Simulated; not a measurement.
# Bands by layer and vacuum level of trilayer ZrBrN, part 3 of 4

Aim: the bands that angle-resolved photoemission would see on trilayer ZrBrN, and the vacuum level.

DFT, LDA, plane-wave PAW, default files, scalar-relativistic.

So far, gap on the k-mesh (eV): step 2 (the crystal that the slab is cut from) 1.52.

**4. Bands by layer (continued)**

Peaks of A(k,E) at the labelled points: for each region the eleven nearest the zero at most, each over 6 % of that point's highest, and the highest may be left out; weight and spread sum the levels within three half widths or 0.3 eV, so near peaks share levels. Peaks of the spectral function, the first 40 of 106 rows:

| point | weight on | E (eV) | A (1/eV) | weight near the peak | rms spread of levels (eV) |
| --- | --- | --- | --- | --- | --- |
| X | total | -4.19 | 12.38 | 4 | 0.034 |
| X | total | -3.89 | 8.249 | 4 | 0.139 |
| X | total | -3.03 | 29.2 | 12 | 0.101 |
| X | total | -2.49 | 9.9 | 4 | 0.103 |
| X | total | -2.27 | 11.41 | 6 | 0.134 |
| X | total | -1.11 | 33.64 | 12 | 0.045 |
| X | total | 3.41 | 16.46 | 6 | 0.056 |
| X | total | 3.79 | 20.63 | 6 | 0.019 |
| X | total | 4.23 | 20.13 | 6 | 0.008 |
| X | top | -3.89 | 2.563 | 0.814 | 0.05 |
| X | top | -3.03 | 2.608 | 1.158 | 0.114 |
| X | top | -2.49 | 2.23 | 0.736 | 0.077 |
| X | top | -1.01 | 3.76 | 1.373 | 0.046 |
| X | top | 3.41 | 2.064 | 0.712 | 0.049 |
| X | top | 3.81 | 2.535 | 0.733 | 0.014 |
| X | top | 4.25 | 2.263 | 0.662 | 0.002 |
| X | middle | -4.21 | 1.983 | 0.652 | 0.033 |
| X | middle | -3.03 | 8.763 | 3.555 | 0.096 |
| X | middle | -2.49 | 1.469 | 0.474 | 0.102 |
| X | middle | -2.17 | 2.747 | 0.924 | 0.054 |
| X | middle | -1.09 | 7.293 | 2.351 | 0.017 |
| X | middle | 3.35 | 4.443 | 1.825 | 0.069 |
| X | middle | 3.45 | 4.562 | 1.825 | 0.069 |
| X | middle | 3.79 | 6.467 | 1.857 | 0.013 |
| X | middle | 4.23 | 6.26 | 1.846 | 0.003 |
| Γ | total | -2.41 | 12.98 | 7 | 0.138 |
| Γ | total | -2.19 | 10.32 | 8 | 0.192 |
| Γ | total | -1.95 | 9.479 | 4 | 0.111 |
| Γ | total | -1.55 | 12.85 | 6 | 0.118 |
| Γ | total | -1.39 | 11.96 | 8 | 0.159 |
| Γ | total | -1.21 | 11.56 | 6 | 0.14 |
| Γ | total | -0.69 | 5.873 | 4 | 0.207 |
| Γ | total | -0.51 | 6.669 | 3 | 0.112 |
| Γ | total | -0.03 | 9.579 | 3 | 0.028 |
| Γ | total | 1.59 | 9.743 | 3 | 0.004 |
| Γ | total | 3.25 | 19.25 | 6 | 0.01 |
| Γ | top | -3.61 | 1.549 | 0.737 | 0.117 |
| Γ | top | -2.43 | 1.123 | 0.39 | 0.076 |
| Γ | top | -1.95 | 2.489 | 0.697 | 0.024 |
| Γ | top | -1.57 | 3.354 | 1.052 | 0.054 |

The DOS has structure finer than the step of the table below, so its rows give means over 1 eV, whole bins alone (the curve runs from -28.5 to 4.76 eV). Peaks (eV: height): total -26.5: 39.7, -26.0: 64.5, -14.0: 27.6, -3.5: 31.1; Br 4p -3.6: 8.35, -2.6: 10.9, -1.5: 15.0, -1.1: 14.2; N 2p -4.4: 5.73, -3.5: 13.0, -1.0: 9.54, 3.5: 2.57; Zr 4d -12.6: 2.62, -3.5: 9.07, 3.5: 16.4, 4.2: 12.7; N 2s -26.6: 1.26, -12.5: 8.48, -12.1: 9.21.

* holds the states left over by the projection beside any projected weight of its own. DOS against E, zero at the valence-band maximum; means over each step; 7 of 9 lines; values in states/eV/cell:

| E (eV) | total | Br 4p | N 2p | Zr 4d | N 2s | Zr 5s | Zr 5p* |
| --- | --- | --- | --- | --- | --- | --- | --- |
| -28 | 0 | 0 | 0 | 0 | 0 | 0 | 0 |
| -27 | 8.75 | 0.0318 | 0.143 | 0.0589 | 0.290 | 0.0567 | 0 |
| -26 | 27.2 | 0.0811 | 0.530 | 0.0842 | 0.0961 | 0.0703 | 0 |
| -25 | 0 | 0 | 0 | 0 | 0 | 0 | 0 |
| -24 | 0 | 0 | 0 | 0 | 0 | 0 | 0 |
| -23 | 0 | 0 | 0 | 0 | 0 | 0 | 0 |
| -22 | 0 | 0 | 0 | 0 | 0 | 0 | 0 |
| -21 | 0 | 0 | 0 | 0 | 0 | 0 | 0 |
| -20 | 0 | 0 | 0 | 0 | 0 | 0 | 0 |
| -19 | 0 | 0 | 0 | 0 | 0 | 0 | 0 |
| -18 | 0 | 0 | 0 | 0 | 0 | 0 | 0 |
| -17 | 0 | 0 | 0 | 0 | 0 | 0 | 0 |
| -16 | 0 | 0 | 0 | 0 | 0 | 0 | 0 |
| -15 | 0.704 | 0.00336 | 0.00105 | 0.0180 | 0.00930 | 0.100 | 0.00289 |
| -14 | 11.3 | 0.0516 | 0.0139 | 0.569 | 0.0770 | 0.646 | 0.0529 |
| -13 | 5.26 | 0.00526 | 0.0147 | 0.930 | 3.37 | 0.517 | 0.190 |
| -12 | 6.74 | 0.00599 | 0.0229 | 1.06 | 4.83 | 0.316 | 0.370 |
| -11 | 4.1e-4 | 0 | 0 | 5.3e-5 | 3.2e-4 | 0 | 3.0e-5 |
| -10 | 0 | 0 | 0 | 0 | 0 | 0 | 0 |
| -9 | 0 | 0 | 0 | 0 | 0 | 0 | 0 |
| -8 | 0 | 0 | 0 | 0 | 0 | 0 | 0 |
| -7 | 0 | 0 | 0 | 0 | 0 | 0 | 0 |
| -6 | 0 | 0 | 0 | 0 | 0 | 0 | 0 |
| -5 | 2.48 | 0.365 | 1.14 | 0.712 | 0.00786 | 0.208 | 0.0299 |
| -4 | 16.0 | 5.02 | 5.78 | 4.19 | 0.0824 | 0.594 | 0.247 |
| -3 | 20.0 | 7.58 | 6.75 | 4.86 | 0.0776 | 0.237 | 0.402 |
| -2 | 16.2 | 10.1 | 3.53 | 1.91 | 0.109 | 0.186 | 0.232 |
| -1 | 16.4 | 8.52 | 6.17 | 1.16 | 0.0752 | 0.113 | 0.304 |
| 0 | 0.887 | 0.109 | 0.672 | 0.0713 | 0.00532 | 0.00338 | 0.0263 |
| 1 | 0.0255 | 0 | 0 | 0.0253 | 0 | 0 | 2.6e-4 |
| 2 | 0.986 | 0.0209 | 0.106 | 0.839 | 0.00272 | 0.00254 | 0.0139 |
| 3 | 14.1 | 0.836 | 1.50 | 10.9 | 0.103 | 0.211 | 0.501 |
| 4 | 15.2 | 0.899 | 1.39 | 11.9 | 0.0456 | 0.338 | 0.539 |

Simulated valence spectra by photon energy, shown to 13 eV, since a deeper line would dwarf them at some energies; the 100 % can be that line's tail at the edge; this run's widths, added to any smearing of the DOS itself: Gaussian 0.45 eV, Lorentzian 0.2 eV. The intensity by binding energy, zero at the valence-band maximum; values in % of the maximum within 13 eV:

| binding energy (eV) | 21.2 eV | 60 eV | 1486.7 eV | 5414.7 eV |
| --- | --- | --- | --- | --- |
| -1 | 1.12 | 1.22 | 1.15 | 1.15 |
| 0 | 5.25 | 7.55 | 4.06 | 3.95 |
| 1 | 64.3 | 70.9 | 67.3 | 69.3 |
| 2 | 71.0 | 57.1 | 82.6 | 82.1 |
| 3 | 82.3 | 76.3 | 75.6 | 68.0 |
| 4 | 54.7 | 52.7 | 49.9 | 46.3 |
| 5 | 8.75 | 9.85 | 6.71 | 5.92 |
| 6 | 1.25 | 1.32 | 1.25 | 1.23 |
| 7 | 0.615 | 0.699 | 0.745 | 0.794 |
| 8 | 0.378 | 0.503 | 0.594 | 0.688 |
| 9 | 0.259 | 0.464 | 0.593 | 0.736 |
| 10 | 0.189 | 0.589 | 0.768 | 0.978 |
| 11 | 0.144 | 1.43 | 1.66 | 1.90 |
| 12 | - | 31.3 | 29.1 | 23.8 |

Maxima picked by a test of local sharpness, so broad peaks and shoulders can be missing; peaks within 0.45 eV of a curve's cut are left out. Valence peaks, by row:

| photon energy (eV) | binding energy (eV) | height (% of the maximum within 13 eV) | main shell | its share (%) |
| --- | --- | --- | --- | --- |
| 21.2 | 3.413 | 100 | Zr 4d | 39.79 |
| 21.2 | 1.513 | 86.08 | Br 4p | 69.37 |
| 60 | 26.21 | 121.6 | Zr 4p | 93.84 |
| 60 | 14.06 | 46.07 | Br 4s | 93.64 |
| 60 | 12.41 | 42.4 | N 2s | 89.94 |
| 60 | 3.413 | 100 | N 2p | 74.82 |
| 60 | 1.213 | 76.41 | N 2p | 66.61 |
| 1487 | 26.16 | 606.3 | Zr 4p | 99.57 |
| 1487 | 14.06 | 131.1 | Br 4s | 95.35 |
| 1487 | 12.46 | 41.18 | N 2s | 68.7 |
| 1487 | 3.413 | 79.95 | Br 4p | 60.06 |
| 1487 | 2.663 | 77.55 | Br 4p | 78.13 |
| 1487 | 1.563 | 100 | Br 4p | 89.74 |
| 5415 | 26.16 | 828.7 | Zr 4p | 99.67 |
| 5415 | 14.06 | 279.5 | Br 4s | 97.88 |
| 5415 | 12.56 | 35.67 | N 2s | 56.5 |
| 5415 | 3.413 | 66.32 | Br 4p | 76.53 |
| 5415 | 2.613 | 74.56 | Br 4p | 86.86 |
| 5415 | 1.513 | 100 | Br 4p | 94.26 |

The planar mean, electrostatic potential oscillates, so the rows of the table below give means over windows of 2 Å about each position, cut where the curve ends. Its maxima inside the range that stand out by 2 % of the span (Å: eV): 9.3: 1.46, 11.3: -10.6, 13.3: 1.37, 15.3: 4.41, 17.3: 1.38, 19.2: -10.6, 21.2: 1.38, 23.2: 4.41, 25.2: 1.37, 27.2: -10.6, 29.2: 1.46. Its minima: 8.4: -5.53, 10.7: -11.7, 11.8: -11.7, 14.1: -5.63, 16.4: -5.62, 18.7: -11.8, 19.8: -11.8, 22.1: -5.62, 24.4: -5.63, 26.7: -11.7, 27.8: -11.7, 30.1: -5.53.

From the valence-band maximum. The planar mean, electrostatic potential by z; means over each step:

| z (Å) | planar mean, electrostatic potential (eV) |
| --- | --- |
| 1.00 | 6.55 |
| 3.00 | 6.55 |
| 5.00 | 6.54 |
| 7.00 | 4.74 |
| 9.00 | -2.38 |
| 11.00 | -10.6 |
| 13.00 | -3.43 |
| 15.00 | 0.0936 |
| 17.00 | -2.46 |
| 19.00 | -10.6 |
| 21.00 | -3.42 |
| 23.00 | 0.0986 |
| 25.00 | -2.47 |
| 27.00 | -10.6 |
| 29.00 | -3.35 |
| 31.00 | 1.97 |
| 33.00 | 6.53 |
| 35.00 | 6.55 |
| 37.00 | 6.55 |

The intensity has structure finer than the step of the table below, so its rows give means over 1 eV, whole bins alone (the curve runs from -28.5 to 1.46 eV). Peaks (eV: height): Br K-beta valence -2.0: 100.0; Br K-beta valence, E along x -2.6: 95.9; Br K-beta valence, E along y -1.6: 119; Br K-beta valence, E along z -2.3: 95.4; Br L3-N1 -14.1: 99.8.

Shapes are the site's partial DOS without matrix elements, which overweights lines from ligand s bands. The intensity by emission energy less the core level's binding energy, zero at the valence-band maximum; means over each step; 7 of 10 lines; values in % of the unpolarised maximum:

| emission energy less the core level's binding energy (eV) | Br K-beta valence | Br K-beta valence, E along x | Br K-beta valence, E along y | Br K-beta valence, E along z | Br L3-N1 | Zr L-beta2 | N K |
| --- | --- | --- | --- | --- | --- | --- | --- |
| -28 | 0.554 | 0.606 | 0.379 | 0.675 | 0.268 | 0.698 | 0.101 |
| -27 | 0.767 | 0.879 | 0.429 | 0.994 | 0.470 | 1.46 | 2.61 |
| -26 | 0.857 | 1.00 | 0.466 | 1.10 | 0.577 | 1.65 | 5.28 |
| -25 | 0.720 | 0.814 | 0.484 | 0.863 | 0.432 | 0.922 | 0.396 |
| -24 | 0.627 | 0.670 | 0.512 | 0.699 | 0.437 | 0.619 | 0.0484 |
| -23 | 0.617 | 0.638 | 0.555 | 0.659 | 0.519 | 0.574 | 0.0295 |
| -22 | 0.649 | 0.660 | 0.609 | 0.677 | 0.650 | 0.610 | 0.0242 |
| -21 | 0.703 | 0.710 | 0.673 | 0.726 | 0.848 | 0.691 | 0.0228 |
| -20 | 0.776 | 0.781 | 0.750 | 0.797 | 1.16 | 0.819 | 0.0232 |
| -19 | 0.869 | 0.874 | 0.842 | 0.890 | 1.68 | 1.01 | 0.0246 |
| -18 | 0.986 | 0.993 | 0.955 | 1.01 | 2.68 | 1.33 | 0.0270 |
| -17 | 1.14 | 1.15 | 1.10 | 1.17 | 4.97 | 1.91 | 0.0305 |
| -16 | 1.35 | 1.37 | 1.28 | 1.39 | 12.4 | 3.22 | 0.0359 |
| -15 | 1.64 | 1.69 | 1.53 | 1.72 | 47.7 | 6.96 | 0.0802 |
| -14 | 1.97 | 2.01 | 1.80 | 2.09 | 90.0 | 13.5 | 0.188 |
| -13 | 2.25 | 2.28 | 2.08 | 2.39 | 37.2 | 20.9 | 0.260 |
| -12 | 2.63 | 2.67 | 2.46 | 2.77 | 11.5 | 20.3 | 0.316 |
| -11 | 3.21 | 3.29 | 3.00 | 3.35 | 4.76 | 9.77 | 0.104 |
| -10 | 4.09 | 4.23 | 3.77 | 4.27 | 2.56 | 5.44 | 0.116 |
| -9 | 5.44 | 5.68 | 4.93 | 5.72 | 1.64 | 4.83 | 0.158 |
| -8 | 7.66 | 8.09 | 6.75 | 8.12 | 1.16 | 5.82 | 0.235 |
| -7 | 11.6 | 12.5 | 9.83 | 12.5 | 0.909 | 8.80 | 0.399 |
| -6 | 19.6 | 21.5 | 15.7 | 21.6 | 0.835 | 17.2 | 1.09 |
| -5 | 36.4 | 40.9 | 27.6 | 40.7 | 1.16 | 42.6 | 18.1 |
| -4 | 63.3 | 71.7 | 49.4 | 68.8 | 1.92 | 84.6 | 69.9 |
| -3 | 88.3 | 93.3 | 81.8 | 89.7 | 2.31 | 93.0 | 78.6 |
| -2 | 98.6 | 89.5 | 113 | 93.3 | 1.83 | 63.7 | 50.6 |
| -1 | 80.6 | 66.5 | 102 | 73.0 | 1.05 | 37.6 | 65.3 |
| 0 | 45.9 | 37.9 | 58.6 | 41.3 | 0.498 | 17.6 | 16.5 |

Sums over each group's atoms; left-over states aren't shared out by site. Site centres, by row:

| group | element | shell | occupied states | centre of occupied part (eV) | centre up to the window's top (eV) |
| --- | --- | --- | --- | --- | --- |
| layer 1 | Br | 4s | 1.864 | -13.72 | -13.49 |
| layer 1 | Br | 4p | 5.327 | -2.319 | -1.982 |
| layer 2 | Zr | 5s | 0.5061 | -9.527 | -6.766 |
| layer 2 | Zr | 4p | 5.753 | -26.26 | -26.26 |
| layer 2 | Zr | 4d | 2.601 | -4.894 | 0.4567 |
| layer 3 | N | 2s | 1.505 | -12.63 | -12.28 |
| layer 3 | N | 2p | 4.128 | -3.247 | -2.372 |
| middle | Zr | 5s | 1.018 | -9.538 | -6.79 |
| middle | Zr | 4p | 11.5 | -26.26 | -26.26 |
| middle | Zr | 4d | 5.213 | -4.902 | 0.443 |
| middle | N | 2s | 3.01 | -12.64 | -12.29 |
| middle | N | 2p | 8.255 | -3.254 | -2.378 |
| other layers | N | 2s | 4.516 | -12.63 | -12.3 |
| other layers | N | 2p | 12.38 | -3.248 | -2.378 |
| other layers | Zr | 5s | 1.524 | -9.533 | -6.783 |
| other layers | Zr | 4p | 17.26 | -26.26 | -26.26 |
| other layers | Zr | 4d | 7.813 | -4.897 | 0.4489 |
| other layers | Br | 4s | 9.325 | -13.75 | -13.52 |
| other layers | Br | 4p | 26.59 | -2.428 | -2.089 |

Recipe: projected DOS times atomic cross section and asymmetry factor (linear light, 54.7° from the polarisation), occupied states only, Fermi edge at 300 K, a Lorentzian width of 0.2 eV growing by 0 eV per eV of binding energy, and a resolution of 0.45 eV. Each atom is damped by exp[−depth/(λ cos θ)], θ = 60° from the normal, λ from the universal curve. Curves are cut 10 eV under the photon energy, above any shell that the free atom's threshold puts out of reach, or at the lower edge of the window: 11.2 eV at 21.2 eV, 28.6 eV at 60 eV, 28.6 eV at 1486.7 eV and 28.6 eV at 5414.7 eV. A star in tables and legends marks shells that hold the states left over by the projection (0.4 % of the filled ones), a stand-in for orbitals that the files don't project on. Matrix elements of the solid and inelastic losses aren't modelled, nor non-dipole terms, which matter above 3 keV.

Share of each shell in the spectrum's area (%), by photon energy:

| shell | 21.2 eV | 60 eV | 1486.7 eV | 5414.7 eV |
| --- | --- | --- | --- | --- |
| Br 4s | 0.0 | 7.6 | 10.6 | 17.8 |
| Br 4p | 47.9 | 13.1 | 20.9 | 17.1 |
| Zr 4p | 0.0 | 23.3 | 57.5 | 60.1 |
| Zr 4d | 26.2 | 4.1 | 6.2 | 1.8 |
| N 2s | 0.0 | 10.4 | 3.6 | 2.0 |
| N 2p | 25.8 | 41.2 | 0.5 | 0.1 |

Regions along c: top from 27.8 to 34.1 Å, middle from 16.9 to 21.6 Å. The top region's edge passes close to a layer, so the weights are only a guide.

States with weight above 0.08 nearest the zero at X of the zone, within the window kept, -4.8 to 5.0 eV (levels that the program groups as degenerate share a row):

| E (eV) | weight, total | weight, top | weight, middle |
| --- | --- | --- | --- |
| -2.84 | 2.00 | 0.28 | 0.44 |
| -2.49 | 2.00 | 0.61 | 0.21 |
| -2.29 | 2.00 | 0.12 | 0.27 |
| -2.17 | 2.00 | 0.05 | 0.66 |
| -1.14 | 2.00 | 0.01 | 0.22 |
| -1.13 | 2.00 | 0.01 | 0.23 |
| -1.10 | 2.00 | 0.26 | 0.19 |
| -1.10 | 2.00 | 0.04 | 1.56 |
| -1.09 | 2.00 | 0.12 | 0.15 |
| -1.00 | 2.00 | 0.92 | 0.00 |

States with weight above 0.08 nearest the zero at Y of the zone, within the window kept, -4.8 to 5.0 eV (levels that the program groups as degenerate share a row):

| E (eV) | weight, total | weight, top | weight, middle |
| --- | --- | --- | --- |
| -2.79 | 2.00 | 0.36 | 0.41 |
| -2.27 | 2.00 | 0.48 | 0.21 |
| -1.79 | 2.00 | 0.45 | 0.33 |
| -1.31 | 2.00 | 0.24 | 0.16 |
| -1.13 | 2.00 | 0.02 | 0.36 |
| -1.12 | 2.00 | 0.03 | 0.24 |
| -1.03 | 2.00 | 0.86 | 0.00 |
| -0.99 | 2.00 | 0.09 | 0.50 |
| 2.82 | 2.00 | 0.13 | 0.99 |
| 2.86 | 2.00 | 0.34 | 0.06 |

States with weight above 0.08 nearest the zero at S of the zone, within the window kept, -4.8 to 5.0 eV (levels that the program groups as degenerate share a row):

| E (eV) | weight, total | weight, top | weight, middle |
| --- | --- | --- | --- |
| -2.65 | 2.00 | 0.11 | 0.82 |
| -2.56 | 2.00 | 0.91 | 0.01 |
| -2.55 | 2.00 | 0.26 | 0.23 |
| -2.42 | 2.00 | 0.22 | 0.56 |
| -1.80 | 2.00 | 0.41 | 0.25 |
| -1.66 | 2.00 | 0.17 | 1.07 |
| -1.64 | 2.00 | 0.31 | 0.06 |
| -1.61 | 2.00 | 0.33 | 0.09 |
| -1.58 | 2.00 | 0.14 | 0.74 |
| -1.50 | 2.00 | 0.10 | 0.42 |

The largest force component on a free atom is 0.121 eV/Å. The relaxation held a dispersion term that this run leaves out, so the two needn't agree; the term doesn't enter the levels.

Cost of the run (SCF, states at listed k-points and DOS, LDA, ZrBrN, 18 atoms, k-mesh 8×6×1, cutoff 420 eV): 70 s of wall time on 4 threads of Arm Neoverse V1, shared host.

(Part 3 of 4 ends here.)

[Hosts, paths, dates, database ids (printed as entryN), source tags and the programs' standing remarks are cut or masked in the printed files.]

[Maps of the electrostatic potential energy from the program leave out the sawtooth potential of an applied field or a dipole correction, so their vacuum need not be flat; work functions include it.]
